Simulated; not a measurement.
# The vacancy V_O in SnO2 (P4_2/mnm) at charge +1

Wanted: the geometry of V_O at charge +1 in SnO2 (P4_2/mnm), and the states that it brings. We take a cell of 24 host atoms with 1 O taken out.

Program: an electronic-structure code. Level of theory: plane-wave PAW DFT, PBEsol; relaxation and single points of a defect supercell at fixed charge in a uniform background. Results are calculated unless marked as measured.

### 1. The starting structure

The cell holds 23 atoms: 8 Sn and 15 O. Its edges and angles: a = 6.743 Å, b = 6.743 Å, c = 6.424 Å, α = 90.0°, β = 90.0°, γ = 90.0°. It derives from SnO2 (space group P4_2/mnm). Nearest the centre at fractional (0.194, 0.500, 0.500): Sn16 at 2.07 Å, Sn13 at 2.07 Å, Sn1 at 2.07 Å, O22 at 2.61 Å, O8 at 2.92 Å, O20 at 2.92 Å, O18 at 2.92 Å, O6 at 2.92 Å. The cell carries charge +1.

Coordinates:

```xyz
23
Lattice="4.7678 4.7678 0.0000 -4.7678 4.7678 0.0000 0.0000 0.0000 6.4238" Properties=species:S:1:pos:R:3 pbc="T T T"
Sn   -2.3839    2.3839    1.6060
Sn    2.3839    2.3839    1.6060
Sn    0.0000    0.0000    0.0000
Sn    0.0000    4.7678    0.0000
O    -3.8442    3.8442    1.6060
O     0.9237    3.8442    1.6060
O    -0.9237    0.9237    1.6060
O    -0.9237    5.6915    1.6060
O     1.4602    1.4602    0.0000
O     1.4602    6.2281    0.0000
O    -1.4602    3.3076    0.0000
O     3.3076    3.3076    0.0000
Sn   -2.3839    2.3839    4.8179
Sn    2.3839    2.3839    4.8179
Sn    0.0000    0.0000    3.2119
Sn    0.0000    4.7678    3.2119
O    -3.8442    3.8442    4.8179
O     0.9237    3.8442    4.8179
O    -0.9237    0.9237    4.8179
O    -0.9237    5.6915    4.8179
O     1.4602    1.4602    3.2119
O     1.4602    6.2281    3.2119
O     3.3076    3.3076    3.2119
```

Known beforehand: the electronic dielectric constant, (4.60, 4.60, 4.91), and the static one, (13.48, 13.48, 10.42), from a response run on this crystal (DFPT, PBEsol) at that run's own cell.

The cell's shortest repeat is 6.4 Å.

The total moment is held at 1 μB.

### 2. Relaxation, PBEsol

Random displacements of about 0.03 Å break the site symmetry at the start, so that the relaxation can reach a distorted minimum if there is one. Forces are taken at one point at (¼, ¼, ¼). The cell holds 1 electron fewer than the neutral one, with a uniform background that keeps it neutral on the whole. The electron count is odd, so at least one spin is unpaired; this run locks the moment at 1 μB.

File qp1_M1.relax/input.yaml:

```yaml
crystal:
  lattice:
    - [4.76781196, 4.76781196, 0.0]
    - [-4.76781196, 4.76781196, 0.0]
    - [0.0, 0.0, 3.21190258]
  atoms:
    - { symbol: Sn, position: [0.0, 0.5, 0.5] }
    - { symbol: Sn, position: [0.5, 0.0, 0.5] }
    - { symbol: Sn, position: [0.0, 0.0, 0.0] }
    - { symbol: Sn, position: [0.5, 0.5, 0.0] }
    - { symbol: O, position: [0.0, 0.80627215, 0.5] }
    - { symbol: O, position: [0.5, 0.30627215, 0.5] }
    - { symbol: O, position: [0.0, 0.19372785, 0.5] }
    - { symbol: O, position: [0.5, 0.69372785, 0.5] }
    - { symbol: O, position: [0.30627215, 0.0, 0.0] }
    - { symbol: O, position: [0.80627215, 0.5, 0.0] }
    - { symbol: O, position: [0.19372785, 0.5, 0.0] }
    - { symbol: O, position: [0.69372785, 0.0, 0.0] }
  supercell: [1, 1, 2]
  defects: [{ vacancy: 22 }]
total_charge: 1
basis:
  ecutwfc: 420
  xc_grid: 2
hamiltonian:
  xc: pbesol
  pseudopotentials: { kind: paw, paw: { folder: soft_1 }, xc_functional: pbe }
kpoints:
  mp_grid: { grid: [1, 1, 1], shift: [0.25, 0.25, 0.25] }
magnetization:
  spin_polarized: true
  initial_magnetization: 1
  spin_locking: { lock_magnetization: hard }
scf:
  occupations: { method: fixed }
  max_iter: 60
output:
  forces: true
  charged_corrections: { epsilon: [4.6, 4.6, 4.91], static_epsilon: [13.48, 13.48, 10.42] }
relax:
  f_tol: 0.02
  max_steps: 80
  random_displacement: { amplitude: 0.03, seed: 6159 }
checkpoint:
  write: "../qp1_M1.relax.run"
  compress: false
  write_wavefunctions: true
  write_every: 100000
```

Command:

```console
> dft run input.yaml --threads 4 --pin off --max-ram 15073MiB --backend cpu --events-out ev --progress --plain --runs-dir out
```

Numbers of over 12 decimals in the logs are rounded to 6 here.

What it wrote:

```text
[... repeated set-up lines and file paths are left out, and long positions are rounded to six places ...]
Engine: dft, aarch64-unknown-linux-gnu
Pseudopotentials: kind: paw
Pseudopotential: Sn, paw, valence charge 14, recommended cutoff 420 eV (normal), soft_1/Sn.paw
Pseudopotential: O, paw, valence charge 6, recommended cutoff 420 eV (normal), soft_1/O.paw
Functional definition: PBEsol
  exchange = pbesol_x
  correlation = pbesol_c
Crystal: 23 atoms, lattice volume = 292.052 Å³
Basis set: ecut = 420 eV, 5725 PW (Γ), exchange–correlation on 96×96×90 points (8 copies of the dense FFT grid, shifted against one another)
Bands: 124, of which v1, the nominal top of the filled ones, is band 101 counted from 1 (100 counted from 0)
Symmetry: 1 space group operations
k-points: 1
Non-local potential: Sn, projectors of the file, l = 0: 2, l = 1: 2, l = 2: 2, l = 3: 1
Non-local potential: O, projectors of the file, l = 0: 2, l = 1: 2, l = 2: 1
PAW form: soft (Blöchl's): semilocal exchange-correlation on the pseudo side does not see the compensation charge
PAW frozen core: Sn, regenerated for the run's functional, and the local potential with it (the file was generated under x = pbe(κ = 0.804, μ = 0.219515), c = pbe(β = 0.066725))
PAW frozen core: O, regenerated for the run's functional, and the local potential with it (the file was generated under x = pbe(κ = 0.804, μ = 0.219515), c = pbe(β = 0.066725))
PAW one-centre angular grid: Sn, 590 points (default); XC on 64 Gauss nodes
PAW one-centre angular grid: O, 110 points (default); XC on 64 Gauss nodes
Initial density: superposition of atomic densities (chi_scale 0.1, normalization cell, long waves kept (reshape's long-wave potential 0.18 eV rms))
Starting moments: Σ|m| = 1 μB on 23 of 23 sites
Initial wavefunctions: pseudopotential atomic-orbital guess
Functional: x = pbesol(κ = 0.804, μ = 0.123457), c = pbesol(β = 0.046)
SCF iter   1: F=—  HF=-56023.608397 eV  |F-HF|=—  |Δ(HF+E_count)|=         —  Δρ=3.78e-2 (↑3.50e-2 ↓3.78e-2)  dr2=1.17e1  dr2_m=4.62e-2  M=1.000 μB ∫|m|=1.016 μB  β_m=0.30  ethr=3.10e-3  ⟨swp⟩=4.0  Hψ=800  notcnv=0  defer=42
preconditioner: auto → Resta (q_TF=auto, 2.564 Å⁻¹)  ε∞=3.5  [insulator: Δε(μ)=1.755 eV  Ē_g=19.649 eV  n_scr=80 (ndim 8)  ℏωp=30.8 eV  f_vac=0.001  ε∞_Penn≈3.5]
spin=Collinear: Resta preconditioning applied to the charge; magnetization (m = ρ↑ − ρ↓) channel mixes plain (no charge-response kernel on spin).
SCF iter   2: F=—  HF=-56021.578517 eV  |F-HF|=—  |Δ(HF+E_count)|=    2.03e0  Δρ=2.49e-2 (↑2.29e-2 ↓2.49e-2)  dr2=4.56e0  dr2_m=2.57e-2  M=1.000 μB ∫|m|=1.025 μB  β_m=0.53  ethr=3.10e-3  ⟨swp⟩=3.0  Hψ=367  notcnv=0  defer=42
SCF iter   3: F=—  HF=-56020.472068 eV  |F-HF|=—  |Δ(HF+E_count)|=    1.11e0  Δρ=6.15e-3 (↑5.68e-3 ↓6.15e-3)  dr2=3.18e-1  dr2_m=2.55e-3  M=1.000 μB ∫|m|=1.041 μB  β_m=0.61  ethr=2.27e-3  ⟨swp⟩=2.0  Hψ=404  notcnv=0  defer=42
SCF iter   4: F=—  HF=-56020.440187 eV  |F-HF|=—  |Δ(HF+E_count)|=   3.19e-2  Δρ=1.42e-3 (↑1.42e-3 ↓1.34e-3)  dr2=1.61e-2  dr2_m=1.12e-4  M=1.000 μB ∫|m|=1.050 μB  β_m=0.69  ethr=1.58e-4  ⟨swp⟩=3.5  Hψ=445  notcnv=0  defer=43
SCF iter   5: F=—  HF=-56020.448236 eV  |F-HF|=—  |Δ(HF+E_count)|=   8.05e-3  Δρ=5.96e-4 (↑5.63e-4 ↓5.96e-4)  dr2=3.19e-3  dr2_m=1.26e-5  M=1.000 μB ∫|m|=1.050 μB  β_m=0.74  ethr=7.99e-6  ⟨swp⟩=2.5  Hψ=304  notcnv=0  defer=43
SCF iter   6: F=—  HF=-56020.449126 eV  |F-HF|=—  |Δ(HF+E_count)|=   8.90e-4  Δρ=3.79e-4 (↑3.64e-4 ↓3.79e-4)  dr2=1.35e-3  dr2_m=2.12e-6  M=1.000 μB ∫|m|=1.050 μB  β_m=0.69  ethr=1.59e-6  ⟨swp⟩=2.0  Hψ=350  notcnv=0  defer=43
SCF iter   7: F=—  HF=-56020.449169 eV  |F-HF|=—  |Δ(HF+E_count)|=   4.29e-5  Δρ=9.31e-5 (↑8.96e-5 ↓9.31e-5)  dr2=8.80e-5  dr2_m=1.93e-7  M=1.000 μB ∫|m|=1.050 μB  β_m=0.83  ethr=6.70e-7  ⟨swp⟩=2.0  Hψ=292  notcnv=0  defer=43
SCF iter   8: F=—  HF=-56020.449200 eV  |F-HF|=—  |Δ(HF+E_count)|=   3.12e-5  Δρ=5.45e-5 (↑5.10e-5 ↓5.45e-5)  dr2=2.81e-5  dr2_m=3.24e-8  M=1.000 μB ∫|m|=1.049 μB  β_m=0.65  ethr=4.38e-8  ⟨swp⟩=2.5  Hψ=331  notcnv=0  defer=43
SCF iter   9: F=-56020.449197 eV  HF=-56020.449197 eV  |F-HF|=4.21e-7  |Δ(HF+E_count)|=   3.38e-6  Δρ=7.41e-6 (↑7.15e-6 ↓7.41e-6)  dr2=6.23e-7  dr2_m=4.33e-9  M=1.000 μB ∫|m|=1.049 μB  ethr=4.98e-9  ⟨swp⟩=4.0  Hψ=667  notcnv=0
SCF 1 converged in 9 iterations: F = -56020.449197 eV  dr2 = 6.23e-7
  greatest PAW one-centre occupation: 0.996 electrons in one spin orbital (limit 2), on the Sn atom at site 13 (counted from 0), in its partial waves of l = 2
relax step   1: F+E_penalty+E_count = -56020.44919733 eV  Δ(F+E_penalty+E_count) = +0.000e0 eV  max|allowed force component| = 1.320e0 eV/Å  Δτ_max = 0.0000 Å  (9 SCF iters, dr2 threshold 1.00e-5 eV, accepted)
[... the SCF cycles and remarks between the steps are left out from here to the last step ...]
relax step   2: F+E_penalty+E_count = -56020.74760449 eV  Δ(F+E_penalty+E_count) = -2.984e-1 eV  max|allowed force component| = 4.644e-1 eV/Å  Δτ_max = 0.0855 Å  (6 SCF iters, dr2 threshold 1.00e-4 eV, accepted)
relax step   3: F+E_penalty+E_count = -56020.78025838 eV  Δ(F+E_penalty+E_count) = -3.265e-2 eV  max|allowed force component| = 1.365e-1 eV/Å  Δτ_max = 0.0378 Å  (6 SCF iters, dr2 threshold 1.35e-5 eV, accepted)
relax step   4: F+E_penalty+E_count = -56020.77707496 eV  Δ(F+E_penalty+E_count) = +3.183e-3 eV  max|allowed force component| = 9.103e-2 eV/Å  Δτ_max = 0.0796 Å  (7 SCF iters, dr2 threshold 1.61e-6 eV, rejected (line search))
relax step   5: F+E_penalty+E_count = -56020.78347216 eV  Δ(F+E_penalty+E_count) = -3.214e-3 eV  max|allowed force component| = 1.300e-1 eV/Å  Δτ_max = 0.0252 Å  (8 SCF iters, accepted)
relax step   6: F+E_penalty+E_count = -56020.78572348 eV  Δ(F+E_penalty+E_count) = -2.251e-3 eV  max|allowed force component| = 1.722e-2 eV/Å  Δτ_max = 0.0103 Å  (6 SCF iters, dr2 threshold 1.46e-6 eV, accepted)
iter 1 solved again at ethr=2.84e-10 eV; its pass at ethr=3.10e-3 eV (dr2=5.71e-7 eV) is discarded
SCF iter   1: F=—  HF=-56020.785724 eV  |F-HF|=—  |Δ(HF+E_count)|=         —  Δρ=7.41e-6 (↑7.28e-6 ↓7.41e-6)  dr2=5.71e-7  dr2_m=1.18e-9  M=1.000 μB ∫|m|=1.039 μB  β_m=0.30  ethr=2.84e-10  ⟨swp⟩=1.0  Hψ=626  notcnv=0  defer=35
SCF iter   2: F=—  HF=-56020.785724 eV  |F-HF|=—  |Δ(HF+E_count)|=   7.26e-8  Δρ=3.30e-6 (↑3.30e-6 ↓3.22e-6)  dr2=1.34e-7  dr2_m=6.55e-10  M=1.000 μB ∫|m|=1.039 μB  β_m=0.39  ethr=2.84e-10  ⟨swp⟩=2.0  Hψ=255  notcnv=0  defer=35
iter 3 did not close the SCF: its close was put off for a magnetic moment that had not settled (scf_convergence_deferred on its scf_iter line)
SCF iter   3: F=-56020.785724 eV  HF=-56020.785724 eV  |F-HF|=9.10e-9  |Δ(HF+E_count)|=   1.07e-8  Δρ=1.80e-6 (↑1.80e-6 ↓1.80e-6)  dr2=4.71e-8  dr2_m=2.14e-10  M=1.000 μB ∫|m|=1.039 μB  β_m=0.70  ethr=4.98e-11  ⟨swp⟩=4.0  Hψ=725  notcnv=0
SCF iter   4: F=-56020.785724 eV  HF=-56020.785724 eV  |F-HF|=2.74e-9  |Δ(HF+E_count)|=   1.56e-8  Δρ=7.00e-7 (↑7.00e-7 ↓6.50e-7)  dr2=5.09e-9  dr2_m=1.39e-11  M=1.000 μB ∫|m|=1.039 μB  ethr=2.34e-11  ⟨swp⟩=2.0  Hψ=670  notcnv=0
SCF 7 converged in 4 iterations: F = -56020.785724 eV  dr2 = 5.09e-9
relax step   7: F+E_penalty+E_count = -56020.78572378 eV  Δ(F+E_penalty+E_count) = -2.951e-7 eV  max|allowed force component| = 1.717e-2 eV/Å  Δτ_max = 0.0000 Å  (4 SCF iters, accepted)
NSCF: frozen V_eff on 1 k-points
the band table was solved once a step of the walk had ended and its energy, with any forces and stress, was formed, with the checks that follow a solve (1278 applications of the Hamiltonian). They found nothing against the state; [...]
SCF converged after 4 iterations
Magnetization: 1.0000 μB (101.0000 up, 100.0000 down)
Absolute magnetization: 1.0446 μB (∫|ρ↑−ρ↓|, with the PAW one-centre terms)
Spin contamination: 0.0017 ħ² per cell (⟨S²⟩ above its minimum at these occupations)
Per-site moments (μB) at R_I (Å): [(0.028870, 0.841030), (0.0021324, 0.851394), (0.00776224, 0.849373), [... 20 left out ...]
Free energy (F): -56020.785724 eV
Harris-Foulkes:  -56020.785724 eV  (|F-HF|=2.74e-9)
Internal energy: -56020.785724 eV  (E = F + TS)
E sigma→0 (E₀):  -56020.785724 eV
Fermi energy:    10.081928 (↑ 10.081928, ↓ 8.517260) eV
--- Per-component energies (eV) ---
  E_band       = -601.276237
  E_kinetic    = 3875.693345
  E_local      = -12993.058388  (includes V_loc(G=0)·N_el)
  E_nonlocal   = 1967.724909
  E_hartree    = 5907.600024
  E_xc         = -2040.397266
  E_vxc        = -1984.185891  (∫ρ·V_xc dr)
  E_paw        = -36755.196531  (= ΣΔE_a)
  E_vpaw       = -3282.665141  (= ΣTr[D̂ρ^β])
  E_aug_tail   = 0.014678  (compensation charges beyond the density's cutoff)
  E_ewald      = -15985.974530
  E_core_change = 2.808035  (= ΣΔE_core)
  E_smearing   = -0.000000  (= −TS)
  E_closure    = 0.000000  (closes the sum)
  E_deformation_potential = 17.184571  (in the stress; not in F)
  Σ components = -56020.785724   (vs F -56020.785724, Δ=0.00e0)
--- Forces (eV/Å), atoms counted from 1 ---
  atom   1  Sn     0.00222558     0.00343797    -0.00166283
  atom   2  Sn     0.00525044     0.00048189    -0.00832447
  atom   3  Sn    -0.00513043    -0.00401709     0.00485464
  atom   4  Sn    -0.00124986     0.00093805    -0.00264141
  atom   5  O     -0.01080894     0.00298096     0.00182567
  atom   6  O      0.00054053     0.00108494     0.00199707
  atom   7  O     -0.00007358    -0.00715646     0.00648340
  atom   8  O     -0.00053626    -0.00290442     0.00075713
  atom   9  O      0.00086600    -0.00152665     0.00202925
  atom  10  O      0.00488003     0.00068858     0.00103340
  atom  11  O      0.00313933     0.00948847    -0.01716692
  atom  12  O      0.00097797     0.00012730     0.00168132
  atom  13  Sn     0.00132060    -0.00133518     0.00338646
  atom  14  Sn     0.00390716     0.00609081     0.00911232
  atom  15  Sn     0.00023561     0.00305352    -0.00924635
  atom  16  Sn    -0.00077338    -0.00130205     0.00816422
  atom  17  O      0.00512599    -0.00571981    -0.00020532
  atom  18  O     -0.00683167    -0.00150666    -0.00040254
  atom  19  O     -0.00192213     0.00394492    -0.00229033
  atom  20  O     -0.00493061    -0.00367776    -0.00185077
  atom  21  O      0.00247793    -0.00066284     0.00102137
  atom  22  O      0.00089959    -0.00216127     0.00541707
  atom  23  O      0.00041625    -0.00033574    -0.00396820
  max |Σ_I F_I| component: 1.15e-5 eV/Å
--- Charged-cell corrections in eV (Makov–Payne, q = +1.000 e, ε = [13.480, 13.480, 10.420]) ---
  F (periodic)     = -56020.785724  (uncorrected; the corrections below are reported, never added to it)
  E_corr1          = +0.248333  (monopole, q²α_M/2ε̄L, of the cell on which ε is isotropic)
  F Makov-Payne    = -56020.537391  (F + E_corr1; no measured alignment; for a localised charge, not one spread in a band: unchecked)
  no potential alignment in this run, which stands beside a crystal: run the host's input off dft write-host-input, and read the two finished runs by dft place-levels (neither reads a slab, a wire or a sheet, whose cell leaves a vacuum)
--- Band table (eV) ---
  k-point 0 ↑: bands = ["-12.2157", "-11.9967", "-11.9718", "-11.8808", [... 116 left out ...] "18.7630", "19.0071", "19.1993", "19.2321"]
  k-point 0 ↓: bands = ["-12.1809", "-11.9682", "-11.9551", "-11.8572", [... 116 left out ...] "18.8117", "19.0554", "19.2438", "19.3079"]
--- Relaxed structure (7 steps of the walk, 6 accepted, 0 SCFs on fresh bases) ---
  F+E_penalty+E_count = -56020.78572378 eV   max|allowed force component| = 1.717e-2 eV/Å
  atoms:
    - { symbol: Sn, position: [-0.004162, 0.499553, 0.243393] }
    - { symbol: Sn, position: [0.498332, 0.000282, 0.251171] }
    - { symbol: Sn, position: [0.002355, -7.1440353791904065e-6, 3.219805892944919e-5] }
    - { symbol: Sn, position: [0.492854, 0.500097, 0.000147] }
    - { symbol: O, position: [0.008488, 0.803744, 0.252048] }
    - { symbol: O, position: [0.491547, 0.308949, 0.254318] }
    - { symbol: O, position: [0.000985, 0.195369, 0.251909] }
    - { symbol: O, position: [0.484683, 0.691803, 0.253717] }
    - { symbol: O, position: [0.307716, 0.003352, -0.000332] }
    - { symbol: O, position: [0.798624, 0.503645, 0.002835] }
    - { symbol: O, position: [0.189935, 0.496240, -0.001020] }
    - { symbol: O, position: [0.694703, -0.001356, 0.001124] }
    - { symbol: Sn, position: [-0.009372, 0.500509, 0.759173] }
    - { symbol: Sn, position: [0.499689, 0.000539, 0.749477] }
    - { symbol: Sn, position: [8.839537001077328e-6, -0.000235, 0.500191] }
    - { symbol: Sn, position: [0.515181, 0.500940, 0.500134] }
    - { symbol: O, position: [0.006519, 0.804277, 0.748235] }
    - { symbol: O, position: [0.496079, 0.308814, 0.746606] }
    - { symbol: O, position: [0.000628, 0.196378, 0.748294] }
    - { symbol: O, position: [0.493197, 0.692102, 0.747257] }
    - { symbol: O, position: [0.305712, 0.004439, 0.500848] }
    - { symbol: O, position: [0.817239, 0.503716, 0.499839] }
    - { symbol: O, position: [0.694012, -0.003234, 0.499614] }
```

The job ended after 20 s (4 threads of Arm Neoverse V1, shared host; peak memory 0.69 GiB; 76 s of CPU time).

Relaxation path:

```
step  energy less that of the first step (eV)  largest force component (eV/Å)
   1                                   0.0000                          1.3199
   2                                  -0.2984                          0.4644
   3                                  -0.3311                          0.1365
   4                                  -0.3279                          0.0910
   5                                  -0.3343                          0.1300
   6                                  -0.3365                          0.0172
   7                                  -0.3365                          0.0172
```

Relaxation step 4 was tried and not accepted.

The atoms that moved most (Å, from the sites as typed, ahead of the random displacement, the mean shift of all atoms taken out):

```
atom      dx      dy      dz  length
Sn16   0.074   0.079  -0.002   0.109
  O8  -0.057  -0.080   0.021   0.101
 O22   0.041   0.072  -0.004   0.083
Sn13  -0.041  -0.040   0.056   0.080
  O5   0.059   0.031   0.011   0.067
  O6  -0.047  -0.025   0.025   0.059
 O17   0.047   0.024  -0.014   0.055
 O10  -0.047  -0.017   0.016   0.053
```

The relaxed structure:

```xyz
23
Lattice="4.7678 4.7678 0.0000 -4.7678 4.7678 0.0000 0.0000 0.0000 6.4238" Properties=species:S:1:pos:R:3 pbc="T T T"
Sn   -2.4016    2.3619    1.5635
Sn    2.3746    2.3773    1.6135
Sn    0.0113    0.0112    0.0002
Sn   -0.0345    4.7342    0.0009
O    -3.7916    3.8726    1.6191
O     0.8706    3.8166    1.6337
O    -0.9268    0.9362    1.6182
O    -0.9875    5.6093    1.6298
O     1.4511    1.4831   -0.0021
O     1.4064    6.2090    0.0182
O    -1.4604    3.2716   -0.0066
O     3.3187    3.3057    0.0072
Sn   -2.4310    2.3416    4.8768
Sn    2.3799    2.3850    4.8145
Sn    0.0012   -0.0011    3.2131
Sn    0.0679    4.8447    3.2128
O    -3.8036    3.8657    4.8065
O     0.8928    3.8376    4.7961
O    -0.9333    0.9393    4.8069
O    -0.9483    5.6513    4.8002
O     1.4364    1.4787    3.2174
O     1.4948    6.2981    3.2109
O     3.3243    3.2935    3.2094
```

The largest force component ends at 0.0172 eV/Å, within the tolerance of 0.02 eV/Å. The energy fell by 0.34 eV, counted from the randomly displaced start.

Neighbours of the ideal centre at the end:

```
atom  distance (Å)
 Sn1         2.121
Sn13         2.156
Sn16         2.167
 O22         2.539
  O8         2.833
  O6         2.861
 O20         2.877
  O5         2.880
 O18         2.886
 O17         2.889
 O19         2.904
  O7         2.907
```

[end of part 1 of 2]

[Logs are printed without paths, hosts, clocks, repeated set-up lines and the standing remarks that a program may print on its own settings, such as how far it seeks lower states.]

[Hosts, paths, dates, database ids (printed as entryN), source tags and the programs' standing remarks are cut or masked in the printed files.]

[A defect's name tells the site on which it was built; relaxed atoms can leave that site.]

[For some hosts the program warned that the k-mesh of the response run may be too coarse for force constants and the static dielectric constant; such warnings are not shown here.]
